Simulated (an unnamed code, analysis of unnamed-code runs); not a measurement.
# A defect in a sheet: Fe_Bi in monolayer Bi2Te3

We look for the structure, spin, formation energy and gap states of neutral Fe_Bi in monolayer Bi2Te3. Model: a cell of 45 host atoms with 1 Bi taken out and 1 Fe put in.

Main program and level: unnamed code; plane-wave PAW DFT, PBEsol and LDA; supercells relaxed in a periodic cell with vacuum, the primitive cell and the final single points with the Coulomb interaction cut along the normal.

This is a report of a sequence of runs, with most program output left out.

In doubt: warnings of the run leave room for a lower electronic state (step 5), so energies may not be the lowest and differences between runs may mislead.

## Step 1: The structure

The cell holds 45 atoms: 17 Bi, 27 Te and 1 Fe. Cell: a = 13.046 Å, b = 13.046 Å, c = 42.000 Å, α = 90.0°, β = 90.0°, γ = 120.0°. It derives from Bi2Te3 (Bi2Te3 monolayer (from R-3m)), repeated 3×3×1. Vacuum lies along c. Nearest the centre at fractional (0.556, 0.444, 0.452): Fe22 at 0.00 Å, Te19 at 3.04 Å, Te39 at 3.04 Å, Te24 at 3.04 Å, Te23 at 3.23 Å, Te28 at 3.23 Å, Te8 at 3.23 Å, Bi17 at 4.35 Å.

As a file:

```xyz
45
Lattice="13.0455 0.0000 0.0000 -6.5228 11.2978 0.0000 0.0000 0.0000 42.0000" Properties=species:S:1:pos:R:3
Bi    0.0000    2.5106   23.0326
Bi    2.1743    1.2553   18.9674
Te    4.3485    0.0000   21.0000
Te    0.0000    2.5106   17.2519
Te    2.1743    1.2553   24.7481
Bi   -2.1743    6.2765   23.0326
Bi    0.0000    5.0212   18.9674
Te    2.1743    3.7659   21.0000
Te   -2.1743    6.2765   17.2519
Te    0.0000    5.0212   24.7481
Bi   -4.3485   10.0425   23.0326
Bi   -2.1743    8.7871   18.9674
Te    0.0000    7.5318   21.0000
Te   -4.3485   10.0425   17.2519
Te   -2.1743    8.7871   24.7481
Bi    4.3485    2.5106   23.0326
Bi    6.5228    1.2553   18.9674
Te    8.6970    0.0000   21.0000
Te    4.3485    2.5106   17.2519
Te    6.5228    1.2553   24.7481
Bi    2.1743    6.2765   23.0326
Fe    4.3485    5.0212   18.9674
Te    6.5228    3.7659   21.0000
Te    2.1743    6.2765   17.2519
Te    4.3485    5.0212   24.7481
Bi    0.0000   10.0425   23.0326
Bi    2.1743    8.7871   18.9674
Te    4.3485    7.5318   21.0000
Te    0.0000   10.0425   17.2519
Te    2.1743    8.7871   24.7481
Bi    8.6970    2.5106   23.0326
Bi   10.8713    1.2553   18.9674
Te   13.0455    0.0000   21.0000
Te    8.6970    2.5106   17.2519
Te   10.8713    1.2553   24.7481
Bi    6.5228    6.2765   23.0326
Bi    8.6970    5.0212   18.9674
Te   10.8713    3.7659   21.0000
Te    6.5228    6.2765   17.2519
Te    8.6970    5.0212   24.7481
Bi    4.3485   10.0425   23.0326
Bi    6.5228    8.7871   18.9674
Te    8.6970    7.5318   21.0000
Te    4.3485   10.0425   17.2519
Te    6.5228    8.7871   24.7481
```

The cell's shortest repeat is 13.0 Å.

## Step 2: The perfect sheet

One layer is cut from the bulk crystal and relaxed, atoms and in-plane cell, with the Coulomb interaction cut along the normal so that the layer doesn't feel its images.

The input, cell/input.yaml:

```yaml
crystal:
  lattice:
    - [4.386, 0.0, 0.0]
    - [-2.193, 3.798387, 0.0]
    - [0.0, 0.0, 31.55309]
  atoms:
    - { symbol: Bi, position: [0.3333333, 0.6666667, 0.5644353] }
    - { symbol: Bi, position: [0.6666667, 0.3333333, 0.4355647] }
    - { symbol: Te, position: [1.0, 0.0, 0.5] }
    - { symbol: Te, position: [0.3333333, 0.6666667, 0.3803114] }
    - { symbol: Te, position: [0.6666667, 0.3333333, 0.6196886] }
  periodic: [true, true, false]
basis:
  ecutwfc: 420
  xc_grid: 2
hamiltonian:
  xc: pbesol
  pseudopotentials: { kind: paw, paw: { folder: soft_1 }, xc_functional: pbe }
kpoints:
  mp_grid: { grid: [9, 9, 1] }
scf:
  occupations: { method: fermi_dirac, width: 0.02 }
  max_iter: 80
relax:
  f_tol: 0.005
  max_steps: 60
  cell: {}
output:
  forces: true
checkpoint:
  write: "../cell.run"
  compress: false
  write_wavefunctions: false
  write_every: 100000
```

Run with:

```
$ dft run input.yaml --threads 32 --pin off --max-ram 84787MiB --backend cuda --events-out ev --progress --plain --runs-dir out --max-vram 78GiB
```

Elapsed: 6.1 s, on 1 × NVIDIA GB200 with 32 threads of Arm Neoverse V2, shared host; peak memory 1.2 GiB; 27 s of CPU time.

The in-plane vectors went from 4.386 and 4.386 Å, as in the bulk, to 4.349 and 4.349 Å; the layer is 7.50 Å thick between its outer atoms.

## Step 3: Does the sheet stay flat and symmetric?

The defect-free supercell is relaxed from atoms displaced by 0.08 Å at random. A buckling or a charge-density wave of the sheet itself would otherwise be counted to the defect.

The input, pristine.relax/input.yaml:

```yaml
crystal:
  lattice:
    - [13.0455311909, 0.0, 0.0]
    - [-6.5227655954, 11.2977614172, 0.0]
    - [0.0, 0.0, 19.0]
  atoms:
    - { symbol: Bi, position: [0.1111111111, 0.2222222222, 0.6069801613] }
    - { symbol: Bi, position: [0.2222222222, 0.1111111111, 0.3930198387] }
    - { symbol: Te, position: [0.3333333333, 0.0, 0.5] }
    - { symbol: Te, position: [0.1111111111, 0.2222222222, 0.3027315944] }
[... 35 atom lines left out ...]
    - { symbol: Te, position: [0.8888888889, 0.4444444444, 0.6972684056] }
    - { symbol: Bi, position: [0.7777777778, 0.8888888889, 0.6069801613] }
    - { symbol: Bi, position: [0.8888888889, 0.7777777778, 0.3930198387] }
    - { symbol: Te, position: [1.0, 0.6666666667, 0.5] }
    - { symbol: Te, position: [0.7777777778, 0.8888888889, 0.3027315944] }
    - { symbol: Te, position: [0.8888888889, 0.7777777778, 0.6972684056] }
basis:
  ecutwfc: 420
  xc_grid: 2
hamiltonian:
  xc: pbesol
  pseudopotentials: { kind: paw, paw: { folder: soft_1 }, xc_functional: pbe }
kpoints:
  mp_grid: { grid: [2, 2, 1] }
scf:
  occupations: { method: fermi_dirac, width: 0.01 }
  max_iter: 80
output:
  forces: true
relax:
  f_tol: 0.015
  max_steps: 100
  random_displacement: { amplitude: 0.08, seed: 4505 }
```

Elapsed: 6.1 s, on 1 × NVIDIA GB200 with 32 threads; peak memory 1.4 GiB; 21 s of CPU time.

At a 2×2×1 Γ-centred mesh the symmetric supercell lies within 1 meV an atom of the primitive cell's dense mesh.

It returns to the energy of the symmetric cell, so the symmetric sheet is kept as the host.

## Step 4: Band edges against the vacuum level

With the interaction cut along the normal, the potential far from the sheet is the zero of energy, so band edges and defect states of different cells share one scale, as long as a cell has no dipole along the normal.

The input, host/input.yaml:

```yaml
crystal:
  lattice:
    - [4.348510397, 0.0, 0.0]
    - [-2.1742551985, 3.7659204724, 0.0]
    - [0.0, 0.0, 42.0]
  atoms:
    - { symbol: Bi, position: [0.3333333333, 0.6666666667, 0.5483957872] }
    - { symbol: Bi, position: [0.6666666667, 0.3333333333, 0.4516042128] }
    - { symbol: Te, position: [1.0, 0.0, 0.5] }
    - { symbol: Te, position: [0.3333333333, 0.6666666667, 0.4107595308] }
    - { symbol: Te, position: [0.6666666667, 0.3333333333, 0.5892404692] }
  periodic: [true, true, false]
basis:
  ecutwfc: 420
  xc_grid: 2
hamiltonian:
  xc: pbesol
  pseudopotentials: { kind: paw, paw: { folder: soft_1 }, xc_functional: pbe }
kpoints:
  mp_grid: { grid: [6, 6, 1] }
  band_path: { path: [VBM, CBM], npoints: 1 }
scf:
  occupations: { method: fixed }
  max_iter: 80
output:
  forces: true
  eigenvalues: true
  write_potential: true
  volumetric_format: npy
```

It took 2.8 s on 1 × NVIDIA GB200 with 32 threads; peak memory 1.4 GiB.

No search for the edges ended, so they are those of this mesh alone, and the true gap can be smaller. The valence top lies 5.45 eV and the conduction bottom 4.45 eV below the vacuum level: a gap of 0.99 eV.

## Step 5: Relaxing the neutral defect

Atoms start from random displacements, so no symmetry is imposed. The relaxation runs in a plain periodic cell, 21 Å high against 42 Å with the cut-off, with 14 Å between the perfect sheet and its image; that is cheaper, but a defect with a dipole feels the field of its images there. Several total moments are run in turn (0 without spin polarisation, the others held), because an open shell can settle in more than one spin state.

The input, q0_M1.relax/input.yaml:

```yaml
crystal:
  lattice:
    - [13.04553119, 0.0, 0.0]
    - [-6.5227656, 11.29776142, 0.0]
    - [0.0, 0.0, 21.0]
  atoms:
    - { symbol: Bi, position: [0.11111111, 0.22222222, 0.59679157] }
    - { symbol: Bi, position: [0.22222222, 0.11111111, 0.40320843] }
    - { symbol: Te, position: [0.33333333, 0.0, 0.5] }
    - { symbol: Te, position: [0.11111111, 0.22222222, 0.32151906] }
    - { symbol: Te, position: [0.22222222, 0.11111111, 0.67848094] }
    - { symbol: Bi, position: [0.11111111, 0.55555556, 0.59679157] }
    - { symbol: Bi, position: [0.22222222, 0.44444444, 0.40320843] }
    - { symbol: Te, position: [0.33333333, 0.33333333, 0.5] }
[... 33 atom lines left out ...]
    - { symbol: Bi, position: [0.88888889, 0.77777778, 0.40320843] }
    - { symbol: Te, position: [1.0, 0.66666667, 0.5] }
    - { symbol: Te, position: [0.77777778, 0.88888889, 0.32151906] }
    - { symbol: Te, position: [0.88888889, 0.77777778, 0.67848094] }
basis:
  ecutwfc: 420
  xc_grid: 2
hamiltonian:
  xc: pbesol
  pseudopotentials: { kind: paw, paw: { folder: soft_1 }, xc_functional: pbe }
kpoints:
  mp_grid: { grid: [2, 2, 1] }
magnetization:
  spin_polarized: true
  initial_magnetization: 1
  spin_locking: { lock_magnetization: hard }
scf:
  occupations: { method: fixed }
  max_iter: 80
output:
  forces: true
relax:
  f_tol: 0.02
  max_steps: 80
  random_displacement: { amplitude: 0.08, seed: 4455 }
```

Run time: 56 s. Hardware: 1 × NVIDIA GB200 with 32 threads; peak memory 2 GiB.

In the next tables energies count from the displaced start, and moves from the positions in the input.

Relaxation path:

```
step  energy less that of the first step (eV)  largest force component (eV/Å)
   1                                   0.0000                          0.8731
   2                                  -1.3182                          0.8635
   3                                  -2.0018                          0.7032
   4                                  -2.3466                          0.6270
   5                                  -2.5065                          0.2724
   6                                  -2.5699                          0.1026
   7                                  -2.5582                          0.1871
   8                                  -2.5773                          0.0199
```

Relaxation step 7 was tried and not accepted.

The atoms that moved most (Å, from the sites as typed, ahead of the random displacement, the mean shift of all atoms taken out):

```
atom      dx      dy      dz  length
Te39  -0.444  -0.255   0.445   0.678
Te19   0.010   0.507   0.445   0.674
Te24   0.443  -0.243   0.444   0.673
Fe22   0.006   0.004   0.391   0.391
Te23  -0.240   0.131  -0.186   0.330
Te28  -0.007  -0.268  -0.182   0.325
 Te8   0.238   0.138  -0.169   0.323
Te35   0.004   0.003  -0.176   0.176
```

The atoms nearest to the centre after the run:

```
atom  distance (Å)
Fe22         0.398
Te39         2.363
Te24         2.365
Te19         2.376
Te28         2.905
Te23         2.911
 Te8         2.916
Bi42         4.317
 Bi7         4.321
Bi27         4.323
Bi37         4.325
 Bi2         4.331
Bi17         4.341
```

All neutral relaxations:

```
moment (μB)  filling    outcome  structures computed  largest displacement from the input (Å)  added thickness (Å)  time
          1    fixed  converged                    8                                     0.68                 0.01  56 s
          3  smeared  converged                   11                                     0.64                 0.03  86 s
          5  smeared  converged                    7                                     0.44                 0.01  38 s
```

With the common shift of the atoms taken out, the largest displacement is 0.68 Å, and the sheet with its defect is 0.01 Å thicker than the perfect one.

## Step 6: Energies and states on the vacuum scale

Single points with the cut-off give energies without the images along the normal, and levels against the vacuum; the images in the plane remain.

The cell differs from the one that the last finished run ended in (c 21.000 → 42.000 Å).

The input, q0_M1.point.pbesol/input.yaml:

```yaml
crystal:
  lattice:
    - [13.04553119, 0.0, 0.0]
    - [-6.5227656, 11.29776142, 0.0]
    - [0.0, 0.0, 42.0]
  atoms:
    - { symbol: Bi, position: [0.11531357, 0.22365106, 0.54624969] }
    - { symbol: Bi, position: [0.22386689, 0.11219904, 0.4518868] }
[... 16 atom lines left out ...]
    - { symbol: Te, position: [0.46752315, 0.26630556, 0.4215211] }
[... 2 atom lines left out ...]
    - { symbol: Fe, position: [0.55607227, 0.44404203, 0.46108382] }
    - { symbol: Te, position: [0.65394304, 0.34414253, 0.49575191] }
    - { symbol: Te, position: [0.46750443, 0.53327763, 0.42150749] }
[... 3 atom lines left out ...]
    - { symbol: Te, position: [0.65412011, 0.64215405, 0.49583151] }
[... 10 atom lines left out ...]
    - { symbol: Te, position: [0.73235289, 0.53219192, 0.42151823] }
[... 5 atom lines left out ...]
    - { symbol: Te, position: [0.88796832, 0.77754022, 0.58837686] }
  periodic: [true, true, false]
basis:
  ecutwfc: 420
  xc_grid: 2
hamiltonian:
  xc: pbesol
  pseudopotentials: { kind: paw, paw: { folder: soft_1 }, xc_functional: pbe }
kpoints:
  mp_grid: { grid: [2, 2, 1] }
magnetization:
  spin_polarized: true
  initial_magnetization: 1
  spin_locking: { lock_magnetization: hard }
scf:
  occupations: { method: fixed }
  max_iter: 80
output:
  forces: true
  eigenvalues: true
  eigenstates: { localisation: true }
  populations: true
  band_densities: [{ bands: [v1, v1] }, { bands: [c1, c1] }]
  write_density: true
  write_potential: true
  volumetric_format: npy
checkpoint:
  write: "../q0_M1.point.pbesol.run"
  compress: false
  write_wavefunctions: false
  write_every: 100000
```

Elapsed: 35 s, on 1 × NVIDIA GB200 with 32 threads; peak memory 11 GiB.

With the cut-off the largest force on the relaxed structure is 0.022 eV/Å, so the structure stays at rest.

From eigenstates.tsv, first k-point; energies on the run's zero. The participation number counts the atoms that a state is spread over, of 45; bands count from 0.

```
spin  band  energy (eV)  occupation  participation  largest share on  share
down   345       -5.730        1.00           19.7              Te23   0.12
down   346       -5.623        1.00           13.5              Te18   0.17
down   347       -5.614        1.00           15.4              Te39   0.14
down   348       -5.604        1.00           17.2              Te38   0.10
down   349       -4.894        1.00            2.1              Fe22   0.68
down   350       -4.837        1.00            2.3              Fe22   0.65
down   351       -4.633        0.00            2.2              Fe22   0.67
down   352       -4.436        0.00           38.0              Bi17   0.04
down   353       -3.979        0.00           14.7              Fe22   0.21
down   354       -3.976        0.00           13.0              Fe22   0.23
down   355       -3.938        0.00           32.9              Te15   0.09
  up   346       -5.645        1.00           15.0              Fe22   0.14
  up   347       -5.622        1.00           12.1              Te18   0.18
  up   348       -5.611        1.00           16.9              Te39   0.12
  up   349       -5.602        1.00           16.6              Te38   0.11
  up   350       -5.413        1.00            3.2              Fe22   0.55
  up   351       -5.325        1.00            3.6              Fe22   0.52
  up   352       -4.440        0.00           37.7              Bi37   0.04
  up   353       -4.264        0.00            8.2              Fe22   0.30
  up   354       -4.242        0.00            8.5              Fe22   0.29
  up   355       -3.950        0.00           32.6              Te15   0.09
  up   356       -3.902        0.00           25.7               Bi7   0.08
```

Under PBEsol at the first k-point of a 2×2×1 Γ-centred mesh, the highest filled state is spin down, spread over 2 of 45 atoms, and the lowest empty one, 0.20 eV above it, is spin down, spread over 2 of 45 atoms.

The largest moments in the atoms' spheres: Fe22 1.13, Te19 -0.02, Te39 -0.02, Te24 -0.02, Te8 -0.01, Te29 0.01 μB.

Formation energy from total energies, with Bi (A7 rhombohedral) and Fe (bcc) as references:

```
total moment (μB)  formation energy (eV)
                1                   1.63
                3                   1.73
                5                   1.76
```

At the limits that the elements set: 1.63 eV (Bi-rich) and 1.16 eV (Te-rich); other compounds of these elements are not counted.

Levels in the gap that spread over about a quarter of the atoms at most (wider ones, and those within about 0.1 eV of an edge, are left out):

```
spin  occupation  above the perfect sheet's valence top (eV)  atoms it spreads over
down        1.00                                        0.55                    2.1
down        1.00                                        0.61                    2.3
down        0.00                                        0.81                    2.2
  up        1.00                                        0.12                    3.6
```

## Step 7: The same structures under LDA

LDA on the structures relaxed with PBEsol shows how much of the energy belongs to the functional at a fixed structure; lattice and atoms are not at rest under it.

q0_M1.point.lda/input.yaml, as its differences from q0_M1.point.pbesol/input.yaml of step 6:

```diff
@@ -25,3 +25,3 @@
 hamiltonian:
-  xc: pbesol
+  xc: lda
   pseudopotentials: { kind: paw, paw: { folder: soft_1 }, xc_functional: pbe }
@@ -39,10 +39,4 @@
   eigenvalues: true
-  eigenstates: { localisation: true }
-  populations: true
-  band_densities: [{ bands: [v1, v1] }, { bands: [c1, c1] }]
-  write_density: true
-  write_potential: true
-  volumetric_format: npy
 checkpoint:
-  write: "../q0_M1.point.pbesol.run"
+  write: "../q0_M1.point.lda.run"
   compress: false
```

Elapsed: 18 s, on 1 × NVIDIA GB200 with 32 threads; peak memory 3.1 GiB; 89 s of CPU time.

Formation energy from total energies, with Bi (A7 rhombohedral) and Fe (bcc) as references:

```
total moment (μB)  formation energy (eV)
                1                   1.61
                3                   1.87
                5                   2.01
```

At the limits that the elements set: 1.61 eV (Bi-rich) and 1.24 eV (Te-rich); other compounds of these elements are not counted.

Against PBEsol the formation energy goes from 1.63 to 1.61 eV.

## Step 8: Summary of results

- valence top of the perfect sheet below vacuum: 5.45 eV
- gap of the perfect sheet (PBEsol), on this mesh alone: 0.99 eV
- largest displacement, common shift taken out: 0.68 Å
- atoms nearest to the centre: Fe 0.40, Te 2.36, Te 2.36, Te 2.38, Te 2.91, Te 2.91, Te 2.92 Å
- formation energy, elements as references (PBEsol): 1.63 eV
- formation energy, elements as references (LDA): 1.61 eV
- moment of the lowest state among those obtained: 1 μB
- levels over 0.1 eV inside the gap, on about a quarter of the atoms or fewer: 4

Under PBEsol the neutral defect costs 1.63 eV against the perfect sheet and the elements' reference phases, lowest with the moment held at 1 μB; the state with 3 μB lies 0.10 eV higher. 4 localised Kohn–Sham levels lie inside the gap, counting those on about a quarter of the atoms or fewer and clear of the band edges; the highest filled one is 0.61 eV above the valence top; the lowest empty one is 0.18 eV below the conduction bottom. Across PBEsol and LDA the formation energy spans 0.01 eV on one structure. Keep in mind: the images lie 13.0 Å apart in the plane; semilocal functionals make the gap too small and spread bound carriers; Kohn–Sham levels are not transition levels, and excitons, strong in sheets, are left out; spin–orbit coupling, which matters for the heavy atoms here, is left out; a free-standing sheet, no substrate.

[Logs are printed without paths, hosts, clocks, repeated set-up lines and the standing remarks that a program may print on its own settings, such as how far it seeks lower states.]

[Hosts, paths, dates, database ids (printed as entryN), source tags and the programs' standing remarks are cut or masked in the printed files.]

[Maps of the electrostatic potential energy from the unnamed code leave out the sawtooth potential of an applied field or a dipole correction, so their vacuum need not be flat.]
